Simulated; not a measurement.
# Four-layer PbSbS2: surface electronic structure, part 2 of 2

How far below the vacuum do the levels of four-layer PbSbS2 lie, and where along the normal do they sit? Spin–orbit coupling is left out of the bands unless a step names it.

DFT, LDA, plane-wave PAW, default files, scalar-relativistic.

So far: Set-up; Layer-resolved bands, DOS and potential.

**2. Layer-resolved bands, DOS and potential (continued)**

Peaks of A(k,E) at the labelled points: for each region the eleven nearest the zero at most, each over 6 % of that point's highest, and the highest may be left out; weight and spread sum the levels within three half widths or 0.3 eV, so near peaks share levels. Peaks of the spectral function, the first 40 of 149 rows:

```
point  weight on  E (eV)  A (1/eV)  weight near the peak  rms spread of levels (eV)
    X      total   -3.98     4.548                     2                      0.057
    X      total    -2.8      12.5                    10                      0.215
    X      total   -1.86     8.784                     7                      0.201
    X      total    -0.5     3.695                     3                      0.178
    X      total   -0.12     6.646                     6                      0.261
    X      total    0.24     8.751                     9                      0.277
    X      total    0.38     8.765                     8                      0.217
    X      total    0.64     8.477                     7                      0.207
    X      total    1.68     7.804                     5                      0.185
    X      total    2.38     6.276                     5                      0.226
    X        top   -4.02     0.694                 0.317                      0.051
    X        top   -3.28     0.635                 0.279                      0.143
    X        top   -2.58     1.807                 1.149                      0.144
    X        top   -1.84     0.929                 0.656                      0.169
    X        top    -0.5     0.301                 0.215                      0.172
    X        top   -0.14     0.506                 0.448                      0.269
    X        top    0.24     0.702                 0.585                      0.299
    X        top     0.9     1.764                 0.926                      0.095
    X        top    1.66     1.875                 0.987                       0.09
    X        top    2.12      1.22                 0.895                      0.213
    X     middle    -4.5     0.549                 0.277                      0.128
    X     middle   -4.02     0.439                 0.166                      0.055
    X     middle   -2.78     1.789                  1.18                      0.175
    X     middle   -2.34     0.855                 1.002                      0.312
    X     middle   -1.72     1.414                     1                      0.174
    X     middle    -0.5     0.687                 0.581                      0.186
    X     middle   -0.12     1.065                 0.898                      0.278
    X     middle     0.6       1.3                 1.105                      0.205
    X     middle    1.64     0.751                 0.348                      0.088
    X     middle    2.38     1.145                 0.799                       0.19
    X     bottom   -5.34     0.217                 0.076                          0
    X     bottom   -4.78     0.412                 0.214                      0.134
    X     bottom   -3.98     0.781                 0.368                      0.057
    X     bottom    -3.2     0.819                 0.449                      0.163
    X     bottom    -2.5     2.928                   1.6                      0.147
    X     bottom   -1.46     1.913                 1.089                      0.142
    X     bottom   -0.12     1.305                 1.141                      0.231
    X     bottom    0.16     1.689                 1.576                       0.24
    X     bottom    1.72     1.085                 0.523                      0.099
    X     bottom    2.68      0.42                 0.242                      0.136
```

The DOS has structure finer than the step of the table below, so its rows give means over 2 eV, whole bins alone (the curve runs from -30.0 to 3.02 eV). Peaks (eV: height): total -29.7: 113, -17.3: 123, -13.0: 15.0, -2.6: 16.0; S 3p -8.6: 1.59, -2.6: 12.3, -2.0: 10.0, 2.2: 3.49; Sb 5p -13.1: 1.10, -5.0: 2.26, -0.2: 3.98, 2.2: 4.00; Pb 6p -13.1: 0.849, -4.4: 1.41, 2.3: 4.58; Pb 6s -8.6: 4.93, -2.0: 1.08.

DOS against E, zero at the Fermi level; means over each step; 7 of 9 lines; values in states/eV/cell:

```csv
E (eV),total,S 3p,Sb 5p,Pb 6p,Pb 6s,S 3s,Sb 5s
-20,0,0,0,0,0,0,0
-18,19.8,0.0554,0.0157,0.00913,0.00120,0.0934,0.00592
-16,0.295,0.00120,0.00211,0.00251,0.00860,0.0369,0.0111
-14,6.01,0.105,0.434,0.534,0.232,4.17,0.447
-12,1.93,0.00881,0.119,0.0787,0.0281,1.64,0.0169
-10,4.46,0.853,0.0824,0.106,1.03,0.377,1.99
-8,3.54,0.605,0.0779,0.0479,1.70,0.519,0.575
-6,4.19,2.33,1.04,0.599,0.0706,0.0588,0.0511
-4,11.1,7.21,1.87,1.23,0.212,0.193,0.262
-2,8.71,6.50,0.619,0.528,0.508,0.0933,0.326
0,5.40,1.04,2.56,1.06,0.0787,0.349,0.109
2,10.9,2.75,3.21,3.50,0.0715,0.278,0.148
```

Simulated valence spectra by photon energy, shown to 13 eV, since a deeper line would dwarf them at some energies; the 100 % can be that line's tail at the edge; this run's widths, added to any smearing of the DOS itself: Gaussian 0.6 eV, Lorentzian 0.1 eV. Table of intensity by binding energy, zero at the Fermi level; values in % of the maximum within 13 eV:

```
binding energy (eV)  21.2 eV  40.8 eV  150 eV  1486.7 eV  5950 eV
                 -1    0.628    0.824   0.491      0.546    0.602
                  0     20.2     14.3    10.3       15.9     20.2
                  1     8.69     6.14    5.67       6.05     7.13
                  2     68.7     45.4    69.8       36.8     34.5
                  3     98.7     68.9    98.6       48.6     40.7
                  4     79.5     55.9    72.6       40.8     38.0
                  5     63.6     41.8    52.2       33.4     32.7
                  6     31.6     20.4    23.8       17.6     18.5
                  7     2.69     4.03    3.56       4.40     6.23
                  8     9.17     12.1    14.3       21.2     35.1
                  9     18.0     19.7    24.3       38.3     69.1
                 10     13.5     17.8    22.4       36.7     64.0
                 11     1.03     4.69    1.97       3.65     5.47
                 12        -     7.25    2.33       4.39     4.69
```

Maxima picked by a test of local sharpness, so broad peaks and shoulders can be missing; peaks within 0.45 eV of a curve's cut are left out. Valence peaks, by row:

| photon energy (eV) | binding energy (eV) | height (% of the maximum within 13 eV) | main shell | its share (%) |
| --- | --- | --- | --- | --- |
| 21.2 | 8.65 | 20.78 | S 3p | 48.46 |
| 21.2 | 2.85 | 100 | S 3p | 82.05 |
| 21.2 | 0.25 | 27.52 | Sb 5p | 54.33 |
| 40.8 | 17.35 | 10017 | Pb 5d | 99.97 |
| 40.8 | 13.15 | 112.4 | S 3s | 51.36 |
| 40.8 | 9.65 | 19.47 | S 3p | 27.21 |
| 40.8 | 8.65 | 21.96 | S 3p | 28.17 |
| 40.8 | 2.95 | 69.11 | S 3p | 67.47 |
| 40.8 | 0.25 | 19.2 | Sb 5p | 34.72 |
| 150 | 17.35 | 402.6 | Pb 5d | 99.06 |
| 150 | 13.15 | 75.3 | S 3s | 93.1 |
| 150 | 9.65 | 25.16 | S 3p | 42.36 |
| 150 | 8.65 | 26.95 | S 3p | 44.44 |
| 150 | 2.85 | 100 | S 3p | 94.07 |
| 150 | 0.3 | 14.05 | S 3p | 55.06 |
| 1487 | 17.3 | 2161 | Pb 5d | 99.82 |
| 1487 | 13.1 | 107.3 | S 3s | 82.42 |
| 1487 | 9.6 | 42.51 | Sb 5s | 51.78 |
| 1487 | 8.65 | 40.88 | Pb 6s | 46.07 |
| 1487 | 2.75 | 49.41 | S 3p | 60.2 |
| 1487 | 0.25 | 21.55 | Sb 5p | 56.8 |
| 5950 | 17.3 | 2357 | Pb 5d | 99.85 |
| 5950 | 13.1 | 107 | S 3s | 75.43 |
| 5950 | 9.55 | 75.07 | Sb 5s | 58.68 |
| 5950 | 8.65 | 73.4 | Pb 6s | 62.07 |
| 5950 | 2.6 | 41.63 | Pb 6s | 21.61 |
| 5950 | 0.25 | 27.35 | Sb 5p | 58.67 |

The planar mean, electrostatic potential oscillates, so the rows of the table below give means over windows of 2.69 Å about each position, cut where the curve ends. Its maxima inside the range that stand out by 2 % of the span (Å: eV): 9.9: 1.25, 12.6: 1.09, 15.3: 1.34, 18.0: 1.09, 20.5: 1.39, 23.2: 1.16, 25.9: 1.29. Its minima: 8.5: -10.3, 11.1: -11.9, 13.9: -10.3, 16.5: -11.9, 19.3: -10.2, 21.8: -12.0, 24.7: -10.2, 27.2: -12.0.

From the Fermi level. The planar mean, electrostatic potential by z; means over each step:

| z (Å) | planar mean, electrostatic potential (eV) |
| --- | --- |
| 1.34 | 3.99 |
| 4.04 | 4.07 |
| 6.73 | 2.23 |
| 9.42 | -4.96 |
| 12.11 | -5.25 |
| 14.80 | -4.83 |
| 17.48 | -5.20 |
| 20.18 | -4.88 |
| 22.87 | -5.06 |
| 25.56 | -5.09 |
| 28.25 | -2.85 |
| 30.94 | 3.53 |
| 33.62 | 3.57 |

The intensity has structure finer than the step of the table below, so its rows give means over 2 eV, whole bins alone (the curve runs from -30.0 to 1.43 eV). Peaks (eV: height): S K-beta -2.7: 99.8; S K-beta, E along x -2.9: 93.0; S K-beta, E along y -2.8: 105; S K-beta, E along z -2.7: 104; S L2,3 -13.0: 99.2.

Shapes are the site's partial DOS without matrix elements, which overweights lines from ligand s bands. Table of intensity by emission energy less the core level's binding energy, zero at the Fermi level; means over each step; values in % of the unpolarised maximum:

| emission energy less the core level's binding energy (eV) | S K-beta | S K-beta, E along x | S K-beta, E along y | S K-beta, E along z | S L2,3 |
| --- | --- | --- | --- | --- | --- |
| -28 | 0.0828 | 0.0801 | 0.0799 | 0.0885 | 0.00546 |
| -26 | 0.0849 | 0.0840 | 0.0844 | 0.0862 | 0.00682 |
| -24 | 0.103 | 0.102 | 0.102 | 0.104 | 0.00961 |
| -22 | 0.131 | 0.130 | 0.130 | 0.133 | 0.0148 |
| -20 | 0.182 | 0.180 | 0.179 | 0.187 | 0.0266 |
| -18 | 0.658 | 0.650 | 0.625 | 0.698 | 0.876 |
| -16 | 0.530 | 0.501 | 0.496 | 0.592 | 0.699 |
| -14 | 1.40 | 1.20 | 1.14 | 1.87 | 37.7 |
| -12 | 1.35 | 1.23 | 1.26 | 1.55 | 15.1 |
| -10 | 9.29 | 9.05 | 7.66 | 11.2 | 3.54 |
| -8 | 8.78 | 8.38 | 8.22 | 9.73 | 4.74 |
| -6 | 28.0 | 29.4 | 27.8 | 26.9 | 0.610 |
| -4 | 73.9 | 76.1 | 74.9 | 70.6 | 1.76 |
| -2 | 64.4 | 60.7 | 69.0 | 63.6 | 0.889 |
| 0 | 7.58 | 7.92 | 8.57 | 6.03 | 1.26 |

Sums over each group's atoms; left-over states aren't shared out by site. Site centres, by row:

| group | element | shell | occupied states | centre of occupied part (eV) | centre up to the window's top (eV) |
| --- | --- | --- | --- | --- | --- |
| layer 1 | Pb | 6s | 1.917 | -8.078 | -7.826 |
| layer 1 | Pb | 6p | 1.687 | -5.175 | -0.8326 |
| layer 1 | Pb | 5d | 9.995 | -17.32 | -17.31 |
| layer 1 | S | 3s | 1.793 | -12.41 | -11.26 |
| layer 1 | S | 3p | 4.55 | -4.069 | -3.267 |
| layer 2 | S | 3s | 1.864 | -12.1 | -11.39 |
| layer 2 | S | 3p | 4.462 | -4.078 | -2.93 |
| layer 2 | Sb | 5s | 1.862 | -8.799 | -8.233 |
| layer 2 | Sb | 5p | 2.689 | -4.583 | -1.767 |
| layer 2 | Sb | 4d | 9.997 | -29.61 | -29.61 |
| layer 3 | Pb | 6s | 1.901 | -7.926 | -7.608 |
| layer 3 | Pb | 6p | 1.741 | -5.881 | -1.817 |
| layer 3 | Pb | 5d | 9.993 | -17.2 | -17.19 |
| layer 3 | S | 3s | 1.803 | -12.32 | -11.36 |
| layer 3 | S | 3p | 4.513 | -4.121 | -3.285 |
| other layers | S | 3s | 9.186 | -12.2 | -11.4 |
| other layers | S | 3p | 22.49 | -4.032 | -3.061 |
| other layers | Sb | 5s | 5.573 | -8.892 | -8.286 |
| other layers | Sb | 5p | 7.997 | -4.579 | -1.671 |
| other layers | Sb | 4d | 29.81 | -29.66 | -29.65 |
| other layers | Pb | 6s | 3.823 | -7.925 | -7.64 |
| other layers | Pb | 6p | 3.451 | -5.971 | -1.792 |
| other layers | Pb | 5d | 19.99 | -17.24 | -17.23 |

Window up to 3.0 eV. Shell moments, by row:

```csv
element,shell,occupied states an atom,centre of occupied part (eV),rms width of occupied part (eV),centre up to the window's top (eV),rms width up to the window's top (eV)
Pb,6s,1.91,-7.964,3.099,-7.678,3.455
Pb,6p,1.72,-5.753,4.265,-1.525,4.739
Pb,5d,9.994,-17.25,0.8125,-17.24,0.8911
S,3s,1.831,-12.23,3.097,-11.38,4.447
S,3p,4.501,-4.053,2.362,-3.097,3.069
Sb,5s,1.859,-8.868,3.244,-8.273,3.964
Sb,5p,2.671,-4.58,3.767,-1.695,4.144
Sb,4d,9.951,-29.64,0.6804,-29.64,0.7671
```

Shapes are the site's partial DOS without matrix elements, which overweights lines from ligand s bands. Emission peaks, by row:

```
               line  energy (eV)  height (%)
           S K-beta        -9.55       12.41
           S K-beta         -8.7       12.39
           S K-beta         -2.7         100
S K-beta, E along x         -2.9       93.05
S K-beta, E along y         -8.6       11.62
S K-beta, E along y        -2.75       104.9
S K-beta, E along z         -9.6       15.37
S K-beta, E along z        -2.65       104.7
             S L2,3          -13         100
             S L2,3        -9.55       6.293
             S L2,3        -8.55        7.82
```

The spectra weight each projected shell by its atomic cross section (Dirac–Hartree–Slater) and angular factor, for unpolarised light with the analyser at 54.7° from the beam. Broadening, on top of any smearing of the DOS itself: a Gaussian of 0.6 eV and a Lorentzian of 0.1 eV plus 0 times the binding energy (full widths), Fermi edge at 77 K. Each atom is damped by exp[−depth/(λ cos θ)], θ = 0° from the normal, λ from the universal curve. Curves are cut 10 eV under the photon energy, above any shell that the free atom's threshold puts out of reach, or at the lower edge of the window: 11.2 eV at 21.2 eV, 28.6 eV at 40.8 eV, 30 eV at 150 eV, 30 eV at 1486.7 eV and 30 eV at 5950 eV. Dipole terms alone, which is rough above 3 keV; no background, satellites or final-state effects.

How the area divides among the shells (%):

```csv
shell,21.2 eV,40.8 eV,150 eV,1486.7 eV,5950 eV
Pb 6s,4.6,0.1,1.3,1.2,3.6
Pb 6p,11.6,0.6,0.7,0.6,1.7
Pb 5d,0.0,95.7,34.1,47.0,63.0
S 3s,0.0,1.2,13.1,4.3,4.9
S 3p,69.0,1.9,34.4,2.7,0.9
Sb 5s,0.2,0.1,1.9,1.5,3.7
Sb 5p,14.7,0.3,1.2,1.5,2.4
Sb 4d,0.0,0.0,13.3,41.1,19.7
```

Cross sections used, in Mb an electron:

| shell | 21.2 eV | 40.8 eV | 150 eV | 1486.7 eV | 5950 eV |
| --- | --- | --- | --- | --- | --- |
| Pb 6s | 0.31 | 0.029 | 0.010 | 4.9e-4 | 4.6e-5 |
| Pb 6p | 0.99 | 0.16 | 0.0060 | 2.8e-4 | 2.4e-5 |
| Pb 5d | - | 4.5 | 0.051 | 0.0037 | 1.5e-4 |
| S 3s | - | 0.21 | 0.067 | 9.8e-4 | 3.4e-5 |
| S 3p | 1.1 | 0.14 | 0.071 | 2.5e-4 | 2.5e-6 |
| Sb 5s | 0.016 | 0.051 | 0.023 | 7.3e-4 | 5.3e-5 |
| Sb 5p | 0.97 | 0.11 | 0.010 | 5.0e-4 | 2.4e-5 |
| Sb 4d | - | - | 0.035 | 0.0043 | 6.1e-5 |

Regions along c: top from 25.9 to 31.3 Å, middle from 16.5 to 19.4 Å, bottom from 4.5 to 10.1 Å.

The largest force component on a free atom is 0.125 eV/Å, so the geometry isn't quite at rest for these settings. At the Fermi level the DOS is 7.33 states/eV a cell, and on the broadened curves Sb 5p holds 52 % of the total there.

**3. Maps in the surface zone**

Analysers record intensity over the zone at fixed energy, so the same weights are taken on a square grid of wave vectors.

The input, input.yaml:

```yaml
crystal:
  lattice:
    - [4.293442, 0.0, 0.0]
    - [0.0, 3.964018, 0.0]
    - [0.0, 0.0, 35.9016475716]
  atoms:
    - { symbol: Pb, position: [0.5, 0.0, 0.7610228962] }
    - { symbol: S, position: [0.0, 0.5, 0.7534191625] }
    - { symbol: S, position: [0.5, 0.0, 0.6870099409] }
    - { symbol: Sb, position: [0.0, 0.5, 0.6834521671] }
    - { symbol: Pb, position: [0.5, 0.5, 0.6123734649] }
    - { symbol: S, position: [0.0, 0.0, 0.6046133512] }
    - { symbol: S, position: [0.5, 0.5, 0.536355546] }
    - { symbol: Sb, position: [0.0, 0.0, 0.5347563344] }
    - { symbol: Pb, position: [0.5, 0.0, 0.4643116459] }
    - { symbol: S, position: [0.0, 0.5, 0.454809627] }
    - { symbol: S, position: [0.5, 0.0, 0.3870791176] }
    - { symbol: Sb, position: [0.0, 0.5, 0.3860250175] }
    - { symbol: Pb, position: [0.5, 0.5, 0.3153230551] }
    - { symbol: S, position: [0.0, 0.0, 0.3056261982] }
    - { symbol: S, position: [0.5, 0.5, 0.238423481] }
    - { symbol: Sb, position: [0.0, 0.0, 0.2377865464] }
kpoints:
  mp_grid: { grid: [10, 10, 1] }
scf:
  occupations: { method: fermi_dirac, width: 0.05 }
  n_extra_bands: 20
hamiltonian:
  xc: lda
  pseudopotentials: { kind: paw }
output:
  forces: true
  write_potential: true
  volumetric_format: []
  eigenstates:
    kpoints:
      - [0.328294, 0.3798321, 0.0]
      - [0.4122572, 0.3798321, 0.0]
      - [0.4962205, 0.3798321, 0.0]
      - [-0.4198163, 0.3798321, 0.0]
      - [-0.335853, 0.3798321, 0.0]
      - [-0.2518898, 0.3798321, 0.0]
      # [... 73 more points ...]
      - [-0.0839633, 0.0, 0.0]
      - [0.0, 0.0, 0.0]
    e_range: [-3.0, 1.5]
    unfold:
      supercell_matrix: [[1, 0, 0], [0, 1, 0], [0, 0, 1]]
      layers:
        axis: 3
        edges: [0.126371, 0.281319, 0.458595, 0.540215, 0.720213, 0.872437]
efield:
  axis: 3
  dipole_correction: true
```

Run with:

```
> dft run input.yaml --threads 8 --pin off --max-ram 20480MiB --backend cpu --events-out ev --progress --plain --runs-dir out
```

Numbers of over 12 decimals in the logs are rounded to 6 here.

The log of the run:

```text
[...]
Crystal: 16 atoms, lattice volume = 611.020 Å³
Basis set: ecut = 420 eV, 11969 PW (Γ)
Bands: 102, of which v1, the nominal top of the filled ones, is band 82 counted from 1 (81 counted from 0)
Symmetry: 4 space group operations
[...]
k-points: 36 of 100
[...]
SCF iter   1: F=—  HF=-78712.611889 eV  |F-HF|=—  |Δ(HF+E_count)|=         —  Δρ=6.09e-3  dr2=1.49e0  ethr=1.77e-3  p=0.082 e·Å  D=2.43e-2 V/Å  ΔV_dip=-0.87 eV  dr2_dipole=1.41e0  V_vac-E_F(+/−)=3.58/4.45 eV  ⟨swp⟩=8.2  Hψ=17571  notcnv=0  defer=74
[...]
SCF iter   8: F=-78712.501263 eV  HF=-78712.501263 eV  |F-HF|=1.68e-8  |Δ(HF+E_count)|=   1.26e-8  Δρ=1.37e-6  dr2=2.64e-8  ethr=6.10e-11  p=0.049 e·Å  D=1.45e-2 V/Å  ΔV_dip=-0.52 eV  dr2_dipole=3.12e-9  V_vac-E_F(+/−)=3.55/4.07 eV  ⟨swp⟩=19.9  Hψ=34993  notcnv=0
SCF 1 converged in 8 iterations: F = -78712.501263 eV  dr2 = 2.64e-8
[...]
NSCF: frozen V_eff on 81 k-points
[...]
SCF converged after 8 iterations
Free energy (F): -78712.501263 eV
[...]
Internal energy: -78712.442703 eV  (E = F + TS)
E sigma→0 (E₀):  -78712.471983 eV
Entropy (-TS):   -0.058561 eV (-3.660 meV/atom)
Fermi energy:    4.565185 eV
Dipole field:    D = 0.014572 V/Å  (p = 0.049204 e·Å, saw-weighted, corrected)
Work function:   Φ+ = 3.5485 eV   Φ− = 4.0716 eV
[...]
--- Forces (eV/Å), atoms counted from 1 ---
  atom   1  Pb     0.00000000     0.00000000     0.12161879
  atom   2  S     -0.00000000    -0.00000000     0.08956487
  atom   3  S      0.00000000     0.00000000     0.00293357
  atom   4  Sb    -0.00000000    -0.00000000     0.06500659
  atom   5  Pb    -0.00000000    -0.00000000     0.04488267
  atom   6  S      0.00000000     0.00000000    -0.00611543
  atom   7  S      0.00000000     0.00000000    -0.03776730
  atom   8  Sb    -0.00000000    -0.00000000     0.04767525
  atom   9  Pb    -0.00000000    -0.00000000    -0.01972085
  atom  10  S      0.00000000     0.00000000    -0.00412502
  atom  11  S      0.00000000     0.00000000    -0.02061267
  atom  12  Sb    -0.00000000    -0.00000000     0.02941370
  atom  13  Pb     0.00000000     0.00000000    -0.06698707
  atom  14  S      0.00000000     0.00000000    -0.02388402
  atom  15  S     -0.00000000    -0.00000000    -0.09686203
  atom  16  Sb     0.00000000     0.00000000    -0.12472232
  max |Σ_I F_I| component: 2.99e-4 eV/Å
--- Band table (eV; the first three rows and the last of 36) ---
  k-point 0: bands = [... 78 lower, 2.6020, 2.7149, 4.2085, 5.2080, 6.3627, 6.6131, 6.8074, 6.8633, ... 16 higher]
  k-point 1: bands = [... 78 lower, 2.6291, 2.6988, 4.2455, 5.2342, 6.2139, 6.2224, 6.4091, 6.4221, ... 16 higher]
  k-point 2: bands = [... 78 lower, 2.6473, 2.6623, 4.4040, 5.2418, 5.3064, 5.3233, 5.5219, 5.5387, ... 16 higher]
  k-point 35: bands = [... 78 lower, 1.9494, 2.0717, 5.9199, 5.9781, 6.1631, 6.4877, 6.5213, 6.5534, ... 16 higher]
```

It took 1.9 min on 8 threads of AMD EPYC 7B13 (Zen 3), shared host; peak memory 4.8 GiB.

A(k, E = +0.00 eV), top over kx and ky. Zero: Fermi level; centre [0, 0, 0]; axes [1, 0, 0], [0, 1, 0].

Ten even steps from '0' (0.00 eV⁻¹) to '9' (1.52 eV⁻¹):
```
00000102020100000
00000020702000000
00000030903000000
00000102020100000
40005100200150004
04030139293103040
20102460006420102
11410310001301411
01110210001201110
11410310001301411
20102460006420102
04030139293103040
40005100200150004
00000102020100000
00000030903000000
00000020702000000
00000102020100000
```
Columns: kx (Å⁻¹) from -0.983 to 0.983; rows upwards: ky (Å⁻¹) from -0.983 to 0.983.

A(k, E = -0.50 eV), top over kx and ky. Zero: Fermi level; centre [0, 0, 0]; axes [1, 0, 0], [0, 1, 0].

Ten even steps from '_' (0.00 eV⁻¹) to '@' (1.12 eV⁻¹):
```
____________----==----____________
______________**--**______________
______________++--++______________
____________----==----____________
____________::@@..@@::____________
__________________________________
__________________________________
________________..________________
--..--..::______..______::..--..--
________________..________________
__________________________________
__________________________________
____________::@@..@@::____________
____________----==----____________
______________++--++______________
______________**--**______________
____________----==----____________
```
Columns: kx (Å⁻¹) from -0.983 to 0.983; rows upwards: ky (Å⁻¹) from -0.983 to 0.983.

Levels are drawn here with a half width of 0.05 eV, so heights of A(k,E) don't compare between steps with other widths.

In the map at +0.00 eV the intensity peaks 0.39 Å⁻¹ from the map's centre (the map runs past the first zone), and 17 % of the points pass 30 % of that peak; the grid step of 0.12 Å⁻¹ is coarse against sharp contours.

**4. What came out**

| Property | Result |
| --- | --- |
| work function | 3.55 eV (other face 4.07 eV) |

**Reading.** The Fermi level of four-layer PbSbS2 lies 3.55 eV (other face 4.07 eV) below the vacuum. At 21.2 eV the valence spectrum has its highest listed peaks within 10.8 eV at 0.2 eV (Sb 5p) and 2.9 eV (S 3p). At 1486.7 eV the valence spectrum has its highest listed peaks within 13 eV at 2.8 eV (S 3p), 8.7 eV (mixed, Pb 6s leading) and 9.6 eV (Sb 5s), and the deeper Pb 5d line at 17.3 eV is higher still (without the spin–orbit splitting that a measurement shows). The shell named is the one with most of the intensity, cross sections included, not always the one with most states there. The structure comes from a computed Materials Project entry, not from a measurement. The in-plane lattice is the parent's, not this functional's own. Semilocal functionals put filled localised shells such as Pb 5d too near the top of the filled states. Spin–orbit coupling is left out, which matters for the heavy atoms here.

[Logs are printed without paths, hosts, clocks, repeated set-up lines and the standing remarks that a program may print on its own settings, such as how far it seeks lower states.]

[Hosts, paths, dates, database ids (printed as entryN), source tags and the programs' standing remarks are cut or masked in the printed files.]

[Maps of the electrostatic potential energy from the program leave out the sawtooth potential of an applied field or a dipole correction, so their vacuum need not be flat; work functions include it.]
